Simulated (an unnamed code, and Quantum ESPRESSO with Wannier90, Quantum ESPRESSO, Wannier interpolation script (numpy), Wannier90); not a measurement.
# Do two codes agree on the Hall response of ZrRh?

The same cell of ZrRh goes through two programs. Which numbers are robust?

Main program and level: unnamed code, and Quantum ESPRESSO with Wannier90; PBE, plane waves, spinors with spin–orbit coupling; Wannier interpolation.

## Step 1: The starting structure

It takes space group Pm-3m (No. 221, cubic). Conventional cell: a = 3.255 Å, b = 3.255 Å, c = 3.255 Å, α = 90.00°, β = 90.00°, γ = 90.00°. Zr has 8 Rh at 2.82 Å nearest. Rh has 8 Zr at 2.82 Å nearest. Farther neighbours are not listed.

The cell is taken from the Crystallography Open Database. 

## Step 2: The state with spin–orbit coupling, the unnamed code

A spin Hall current needs spin–orbit coupling here, so the states are spinors from the start. The run fixes the density and the energy scale for the windows of the Wannier step. A path through the zone is solved too, as a test for the model.

Contents of input.yaml:

```yaml
crystal:
  lattice:
    - [3.255, 0.0, 0.0]
    - [0.0, 3.255, 0.0]
    - [0.0, 0.0, 3.255]
  atoms:
    - { symbol: Zr, position: [0.5, 0.5, 0.5] }
    - { symbol: Rh, position: [0.0, 0.0, 0.0] }
kpoints:
  mp_grid: { grid: [7, 7, 7] }
  band_path:
    path:
      - [0.0, 0.0, 0.0]
      - [0.0, 0.5, 0.0]
      - [0.5, 0.5, 0.0]
      - [0.0, 0.0, 0.0]
      - [0.5, 0.5, 0.5]
      - [0.0, 0.5, 0.0]
    npoints: 15
scf:
  occupations: { method: fermi_dirac, width: 0.05 }
  n_extra_bands: 25
  max_iter: 120
hamiltonian:
  xc: pbe
magnetization:
  noncollinear: true
  spin_orbit: true
output:
  write_bands: true
  eigenvalues: true
checkpoint:
  write: ck
```

Run with:

```sh
> dft run input.yaml --threads 2 --pin off --max-ram 6144MiB --backend cpu --events-out ev --progress --plain --runs-dir out
```

Numbers of over 12 decimals in the logs are rounded to 6 here.

The log of the run:

```text
scf.n_extra_bands = 25 over 29 filled bands (N_el = 29.0): the run solves 54 bands
Engine: dft, aarch64-unknown-linux-gnu
Pseudopotentials: kind: paw_fr
Pseudopotential: Zr, paw_fr, valence charge 12, recommended cutoff 420 eV (normal), Zr.paw#standard-fr
Pseudopotential: Rh, paw_fr, valence charge 17, recommended cutoff 420 eV (normal), Rh.paw#standard-fr
Functional definition: PBE
[...]
k-point 0: bands = [... 25 lower, 16.3642, 16.5871, 16.5871, 19.9812, 19.9812, 19.9812, 19.9812, 23.1281, ... 21 higher]
  k-point 1: bands = [... 25 lower, 16.3968, 16.6130, 16.6130, 19.6000, 19.6000, 20.1175, 20.1175, 22.0504, ... 21 higher]
  k-point 2: bands = [... 25 lower, 16.4050, 16.7825, 16.7825, 18.6748, 18.6748, 20.1381, 20.1381, 20.6041, ... 21 higher]
  k-point 19: bands = [... 25 lower, 16.5178, 16.6465, 16.6465, 18.1869, 18.1869, 18.2384, 18.2384, 23.2759, ... 21 higher]
[key lines of the parts left out:]
SCF converged after 9 iterations
Magnetization: |M| = 0.0000 μB,  M = (+0.0000, +0.0000, +0.0000) μB
Free energy (F): -10590.853528 eV
Fermi energy:    18.889325 eV
```

It took 11 s on 2 threads of Arm Neoverse V2, shared host; peak memory 0.45 GiB.

This step gave:

```
Fermi energy : 18.89 eV
```

The run, held to time reversal, converged; its Fermi energy lies at 18.89 eV on this program's zero.

## Step 3: Overlaps and projections

The dense sums are done on a tight-binding model made from this coarse mesh. The frozen window covers the Fermi energy, where the model has to be best; the outer window reaches high to give the trial orbitals states to project on.

Trial orbitals: Zr 5s, Zr 5p, Zr 4d, Rh 5s, Rh 5p and Rh 4d (36 spinor functions). The windows are counted from the Fermi energy of the run before: outer to 37.3 eV above it, frozen to 3.0 eV.

input.yaml, the sections that differ from step 2:

```yaml
kpoints:
  mp_grid: { grid: [7, 7, 7] }
checkpoint:
  read: ck
output:
  wannier:
    kmesh: [4, 4, 4]
    projections:
      - { species: Zr, l: s, shell: 5 }
      - { species: Zr, l: p, shell: 5 }
      - { species: Zr, l: d, shell: 4 }
      - { species: Rh, l: s, shell: 5 }
      - { species: Rh, l: p, shell: 5 }
      - { species: Rh, l: d, shell: 4 }
    seedname: w
    disentanglement: { window: [11.67, 56.16], frozen_window: [11.67, 21.89] }
# crystal, scf, hamiltonian, magnetization: as in step 2
```

The log of the run:

```text
Zr: the file doesn't list 5p, so it is added from the neutral free atom; the dataset's partial waves leave at most 3.6e-4 of an orbital's norm unspanned inside its sphere
Rh: the file doesn't list 5p, so it is added from the neutral free atom; the dataset's partial waves leave at most 1.1e-4 of an orbital's norm unspanned inside its sphere
[...]
Crystal: 2 atoms, lattice volume = 34.487 Å³
[...]
k-point 0: bands = [... 25 lower, 16.3642, 16.5870, 16.5870, 19.9812, 19.9812, 19.9812, 19.9812, 23.1281, ... 21 higher]
  k-point 1: bands = [... 25 lower, 16.3968, 16.6129, 16.6129, 19.6000, 19.6000, 20.1175, 20.1175, 22.0504, ... 21 higher]
  k-point 2: bands = [... 25 lower, 16.4050, 16.7825, 16.7825, 18.6748, 18.6748, 20.1381, 20.1381, 20.6042, ... 21 higher]
  k-point 19: bands = [... 25 lower, 16.5178, 16.6465, 16.6465, 18.1868, 18.1868, 18.2384, 18.2384, 23.2760, ... 21 higher]
[key lines of the parts left out:]
SCF converged after 3 iterations
Magnetization: |M| = 0.0000 μB,  M = (+0.0000, +0.0000, +0.0000) μB
Free energy (F): -10590.853528 eV
Fermi energy:    18.889324 eV
```

It took 21 s on 2 threads; peak memory 0.68 GiB.

The run warns that some states missed the solver's threshold; the test on the path below shows whether that reached the model.

The run wrote the overlaps, projections and energies for the next step.

## Step 4: Interpolation on dense meshes

The spin Berry curvature peaks sharply where spin–orbit coupling splits states near the Fermi energy, so the sum is repeated on finer meshes, and a temperature smooths the occupation step.

A script picks the subspace from the projections, lowers the spread by a short descent, and takes spin and orbital operators from the orthonormalised projections. Pairs of states closer than 0.02 eV are damped in the spin and orbital sums (the key broadening serves the optics alone). Meshes are rounded to multiples of the Wannier mesh, and the results are averaged over the point group, which imposes its zeros and equalities. The tops of the windows are set anew from the energies on the Wannier mesh. 

Contents of berry.in:

```
seed = w
model = projections
fermi_energy = 18.88932
temperature = 300
threads = 2
electrons = 13
meshes = 24 24 24  52 52 52  76 76 76
reduce_mesh = true
outer_window = 11.67 55.49
frozen_window = 11.67 21.89
subspace_iterations = 15
spread_steps = 150
start = atomic
broadening = 0.05
bands_file = bands.tsv
path = 0 0 0  0 0.5 0  0.5 0.5 0  0 0 0  0.5 0.5 0.5  0 0.5 0
check_window = 1.5
```

Run with:

```sh
> python berry.py berry.in
```

The log of the run:

```text
Wannier interpolation of Berry-phase quantities

 bands 88, functions 36, k-points 64 (4 4 4), neighbours 6
 states in the outer window: 62 to 70; frozen: 16 to 22
 subspace: Omega_I = 33.3543 A^2 after 15 iterations; least singular value of the projections 4.10e-02; spread descent 44 steps; share on the trial orbitals 0.9873
 total spread 53.3597 A^2
   n      centre (A)                     spread (A^2)
   1    1.6275    1.6275    1.6275     1.8144
   2    1.6275    1.6275    1.6275     1.8144
   3    1.6275    1.6275    1.6274     2.3427
   4    1.6275    1.6275    1.6275     2.3427
   5    1.6276    1.6275    1.6275     2.3434
   6    1.6274    1.6275    1.6275     2.3434
[...]
sums are averaged over 96 operations of the point group (48 with time reversal)
 Fermi level of the model for 13 electrons at 300 K: 18.9044 eV (+15 meV from the typed one)

 bands on the path within 1.5 eV of the Fermi level: miss against the run's own, r.m.s. 27.6 meV, largest 131 meV (846 levels)
 model ready after 9 s

 anomalous Hall conductivity at the Fermi level (S/cm)
   mesh            T = 0: yz          zx          xy    |  T: yz          zx          xy       seconds   points summed
   24   24   24          0.0         0.0         0.0  |         0.0         0.0         0.0      16.5     13824
   52   52   52          0.0         0.0         0.0  |         0.0         0.0         0.0       6.5      5376
   76   76   76          0.0         0.0         0.0  |         0.0         0.0         0.0      17.0     14080
 mesh 24 24 24: spin Hall z:xy x:yz y:zx     384.0     384.0     384.0; orbital    2042.8    2042.8    2042.8; Nernst   0.000   0.000   0.000
 mesh 52 52 52: spin Hall z:xy x:yz y:zx     382.7     382.7     382.7; orbital    2039.8    2039.8    2039.8; Nernst   0.000   0.000   0.000
 mesh 76 76 76: spin Hall z:xy x:yz y:zx     377.9     377.9     377.9; orbital    2034.2    2034.2    2034.2; Nernst   0.000   0.000   0.000
 largest part removed by the averaging on the shifted mesh 24 24 24 (noise of model and mesh): ahc 0, shc 77, ohc 98

 at the Fermi level, T = 300 K: states below 12.999, density of states 1.871 /eV a cell
[...]
plasma energies xx yy zz (eV):    6.931    6.931    6.931
[...]
spin Hall conductivity ((hbar/e) S/cm); rows current, columns field
   x         0.0        0.0        0.0
             0.0        0.0      377.9
             0.0     -377.9        0.0
   y         0.0        0.0     -377.9
             0.0        0.0        0.0
           377.9        0.0        0.0
   z         0.0      377.9        0.0
          -377.9        0.0        0.0
             0.0        0.0        0.0
 orbital (atom-centred) Hall conductivity ((hbar/e) S/cm); rows current, columns field
   x         0.0        0.0        0.0
             0.0        0.0     2034.2
             0.0    -2034.2        0.0
   y         0.0        0.0    -2034.2
             0.0        0.0        0.0
          2034.2        0.0        0.0
   z         0.0     2034.2        0.0
         -2034.2        0.0        0.0
             0.0        0.0        0.0
[...]
done after 49 s
```

Wall time 50 s (2 threads); peak memory 0.32 GiB.

The model follows the run's bands within 1.5 eV of the Fermi energy to 28 meV r.m.s. and 131 meV at worst, inside the 50 and 400 meV that were set as limits.

On the meshes from coarse to fine the spin Hall component z:xy at 300 K reads 384, 383 and 378 (hbar/e) S/cm. The last step changes it by about 1 %, so at the Fermi energy the sum has settled for this model.

T = 300 K, mesh [76, 76, 76]. Table of spin Hall conductivity, z:xy = x:yz = y:zx by shift of the Fermi energy, zero at the neutral filling:

```
shift of the Fermi energy (eV)  spin Hall conductivity, z:xy = x:yz = y:zx ((hbar/e) S/cm)
                         -1.50                                                         109
                         -1.35                                                         112
                         -1.20                                                         130
                         -1.05                                                         182
                         -0.95                                                         170
                         -0.80                                                         180
                         -0.65                                                         354
                         -0.50                                                        1147
                         -0.35                                                         532
                         -0.20                                                         474
                         -0.05                                                         378
                          0.00                                                         378
                          0.05                                                         371
                          0.20                                                         322
                          0.35                                                         252
                          0.50                                                        90.2
                          0.65                                                       -11.4
                          0.80                                                         104
                          0.95                                                         296
                          1.05                                                         292
                          1.20                                                         349
                          1.35                                                       -52.1
                          1.50                                                        -161
```

## Step 5: SCF on spinors, Quantum ESPRESSO

The second program starts from the same cell.

Contents of scf.in:

```
&control
  calculation = 'scf', prefix = 'w', outdir = './tmp', pseudo_dir = './pseudo'
/
&system
  ibrav = 0, nat = 2, ntyp = 2
  ecutwfc = 75
  occupations = 'smearing', smearing = 'fd', degauss = 0.003675
  nbnd = 55
  noncolin = .true., lspinorb = .true.
/
&electrons
  conv_thr = 1e-09, mixing_beta = 0.4, mixing_mode = 'plain', electron_maxstep = 100
/
CELL_PARAMETERS angstrom
 3.25500000 0.00000000 0.00000000
 0.00000000 3.25500000 0.00000000
 0.00000000 0.00000000 3.25500000
ATOMIC_SPECIES
 Zr 1.0 Zr.upf
 Rh 1.0 Rh.upf
ATOMIC_POSITIONS crystal
 Zr 0.50000000 0.50000000 0.50000000
 Rh 0.00000000 0.00000000 0.00000000
K_POINTS automatic
 7 7 7 0 0 0
```

Run with:

```sh
> OMP_NUM_THREADS=1 mpirun -n 2 pw.x -nk 2 -in scf.in > scf.out
```

The log of the run:

```text
[excerpt: banner, timings and solver notes left out]
Program PWSCF v.7.5 starts
     bravais-lattice index     =            0
     lattice parameter (alat)  =       6.1511  a.u.
     unit-cell volume          =     232.7285 (a.u.)^3
     number of atoms/cell      =            2
     number of atomic types    =            2
     number of electrons       =        29.00
     number of Kohn-Sham states=           55
[...]
Called by electrons:
     Called by c_bands:
     Called by *egterg:
     Called by h_psi:
     General routines
     Parallel routines
=------------------------------------------------------------------------------=
   JOB DONE.
=------------------------------------------------------------------------------=
=------------------------------------------------------------------------------=
   JOB DONE.
=------------------------------------------------------------------------------=
[key lines of the parts left out:]
!    total energy              =    -335.91059842 Ry
the Fermi energy is    19.0847 ev
convergence has been achieved in  11 iterations
```

This step gave:

```
Fermi energy : 19.08 eV
```

The run, held to time reversal, converged; its Fermi energy lies at 19.08 eV on this program's zero.

## Step 6: States on the Wannier mesh

This interface needs every point of a uniform mesh, without symmetry, and many empty states for the outer window.

Contents of nscf.in:

```
&control
  calculation = 'nscf', prefix = 'w', outdir = './tmp', pseudo_dir = './pseudo', verbosity = 'low'
/
&system
  ibrav = 0, nat = 2, ntyp = 2
  ecutwfc = 75
  occupations = 'smearing', smearing = 'fd', degauss = 0.003675
  nbnd = 90
  noncolin = .true., lspinorb = .true.
  nosym = .true., noinv = .true.
/
&electrons
  conv_thr = 1e-09, mixing_beta = 0.4, mixing_mode = 'plain', electron_maxstep = 100, diago_full_acc = .true.
/
CELL_PARAMETERS angstrom
 3.25500000 0.00000000 0.00000000
 0.00000000 3.25500000 0.00000000
 0.00000000 0.00000000 3.25500000
ATOMIC_SPECIES
 Zr 1.0 Zr.upf
 Rh 1.0 Rh.upf
ATOMIC_POSITIONS crystal
 Zr 0.50000000 0.50000000 0.50000000
 Rh 0.00000000 0.00000000 0.00000000
K_POINTS crystal
64
 0.0000000000 0.0000000000 0.0000000000 0.01562500
 0.0000000000 0.0000000000 0.2500000000 0.01562500
 0.0000000000 0.0000000000 0.5000000000 0.01562500
 ... (the rest of the uniform mesh)
```

Run with:

```sh
> OMP_NUM_THREADS=1 mpirun -n 2 pw.x -nk 2 -in nscf.in > nscf.out
```

The log of the run:

```text
[excerpt: banner, timings and solver notes left out]
[banner, memory and clock lines left out]
     bravais-lattice index     =            0
     lattice parameter (alat)  =       6.1511  a.u.
     unit-cell volume          =     232.7285 (a.u.)^3
     number of atoms/cell      =            2
     number of atomic types    =            2
     number of electrons       =        29.00
     number of Kohn-Sham states=           90
     kinetic-energy cutoff     =      75.0000  Ry
     charge density cutoff     =     300.0000  Ry
[...]
39.6974  39.6974  45.2649  45.2649  45.3009  45.3009  45.3562  45.3562
    46.7946  46.7946  46.9706  46.9706  47.1566  47.1566  47.8681  47.8681
    51.0461  51.0461  51.0542  51.0542  55.5182  55.5182  55.6081  55.6081
    55.8609  55.8609  58.8827  58.8827  58.9827  58.9827  60.1975  60.1975
    60.3595  60.3595
     the Fermi energy is    18.7492 ev
     (compare with:    19.0847 eV, computed in scf)
     XML data file, pseudopotentials, collected wavefunctions
```

## Step 7: Overlaps, projections and spin matrices

Overlaps between neighbouring points give spreads and the position operator; the spin matrices serve the spin current.

Contents of pw2wan.in:

```
&inputpp
  outdir = './tmp', prefix = 'w', seedname = 'w'
  write_mmn = .true., write_amn = .true., write_spn = .true., spn_formatted = .true.
/
```

Run with:

```sh
> OMP_NUM_THREADS=1 mpirun -n 2 pw2wannier90.x -in pw2wan.in > pw2wannier90.out
```

The log of the run:

```text
[excerpt: banner, timings and solver notes left out]
[banner, memory and clock lines left out]
     Reading nscf_save data
     ./tmp/w.save/
     IMPORTANT: XC functional enforced from input :
     Exchange-correlation= PBE
                           (   1   4   3   4   0   0   0)
     Any further DFT definition will be discarded
     Please, verify this is what you really want
     Reading collected, re-writing distributed wavefunctions
      Spin CASE ( non-collinear )
  Wannier mode is: standalone
  -----------------
  *** Reading nnkp
  -----------------
[...]
0.500000    0.500000    0.500000  1  1  1    1.000000
[... cut ...]
  *** Compute  A projections
  Number of local k points =       64
  AMN calculated
  ---------------
  *** Compute  M
  ---------------
  Number of local k points =       64
  MMN calculated
  ------------------
  *** Compute  Spin
  ------------------
  Number of local k points =       64
  SPIN calculated
  *** Orbital terms are not computed
  *** SHC terms are not computed
  ----------------
  *** Write bands
  ----------------
  *** Plot info is not printed
  *** Parity info is not printed
  ------------
  *** Stop pp
  ------------
     Internal routines:
     Internal routines:
```

## Step 8: Wannier90

The subspace is chosen for smoothness across the zone with the frozen states kept; with no localisation steps the functions are the projections of the trial orbitals on that subspace.

Contents of w.win:

```
num_wann = 36
num_bands = 74
exclude_bands = 1-16
dis_win_max = 57.57
dis_froz_max = 22.08
dis_num_iter = 40
dis_conv_tol = 1e-7
dis_mix_ratio = 0.8
num_iter = 0
conv_tol = 1e-6
conv_window = 4
num_print_cycles = 50
guiding_centres = true
spinors = true
spn_formatted = true
write_u_matrices = true
begin projections
f=0.500000,0.500000,0.500000:s;p;d
f=0.000000,0.000000,0.000000:s;p;d
end projections
begin unit_cell_cart
ang
 3.25500000 0.00000000 0.00000000
 0.00000000 3.25500000 0.00000000
 0.00000000 0.00000000 3.25500000
end unit_cell_cart
begin atoms_frac
Zr 0.50000000 0.50000000 0.50000000
Rh 0.00000000 0.00000000 0.00000000
end atoms_frac
mp_grid = 4 4 4
begin kpoints
 0.0000000000 0.0000000000 0.0000000000
 0.0000000000 0.0000000000 0.2500000000
 0.0000000000 0.0000000000 0.5000000000
 ... (the rest of the uniform mesh)
end kpoints
```

Run with:

```sh
> OMP_NUM_THREADS=1 mpirun -n 2 wannier90.x w > wannier90.out
```

The log of the run:

```text
[excerpt: banners, tables of k-points and intermediate centres left out]
                                    SYSTEM
                                    ------
                              Lattice Vectors (Ang)
                    a_1     3.255000   0.000000   0.000000
                    a_2     0.000000   3.255000   0.000000
                    a_3     0.000000   0.000000   3.255000
                   Unit Cell Volume:      34.48681  (Ang^3)
                        Reciprocal-Space Vectors (Ang^-1)
                    b_1     1.930318   0.000000   0.000000
[...]
 All done: wannier90 exiting
```

Wannier90's subspace iteration was stopped at its cap, which is common practice; the check of the interpolation is the first test of the model.

This step gave:

```yaml
gauge_invariant_spread: 32.86 Å²
diagonal_spread: 2.14e-4 Å²
off_diagonal_spread: 22.80 Å²
total_spread: 55.66 Å²
```

Interpolated by postw90 (geninterp) along a path through the zone, the model misses the run's bands near the Fermi energy by 22 meV r.m.s. (97 meV at most).

[end of part 1 of 2]

[Logs and program files are shortened in this print: banners, set-up blocks, solver, clock and traceback lines can be left out without a mark of their own.]

[Logs are printed without paths, hosts, clocks, repeated set-up lines and the standing remarks that a program may print on its own settings, such as how far it seeks lower states.]

[Hosts, paths, dates, database ids (printed as entryN), source tags and the programs' standing remarks are cut or masked in the printed files.]

[Where a cell is said to come from a database of computed structures, the database is the Materials Project.]

[Lattice constants of own cells that a recipe calls measured were typed without a cited source.]
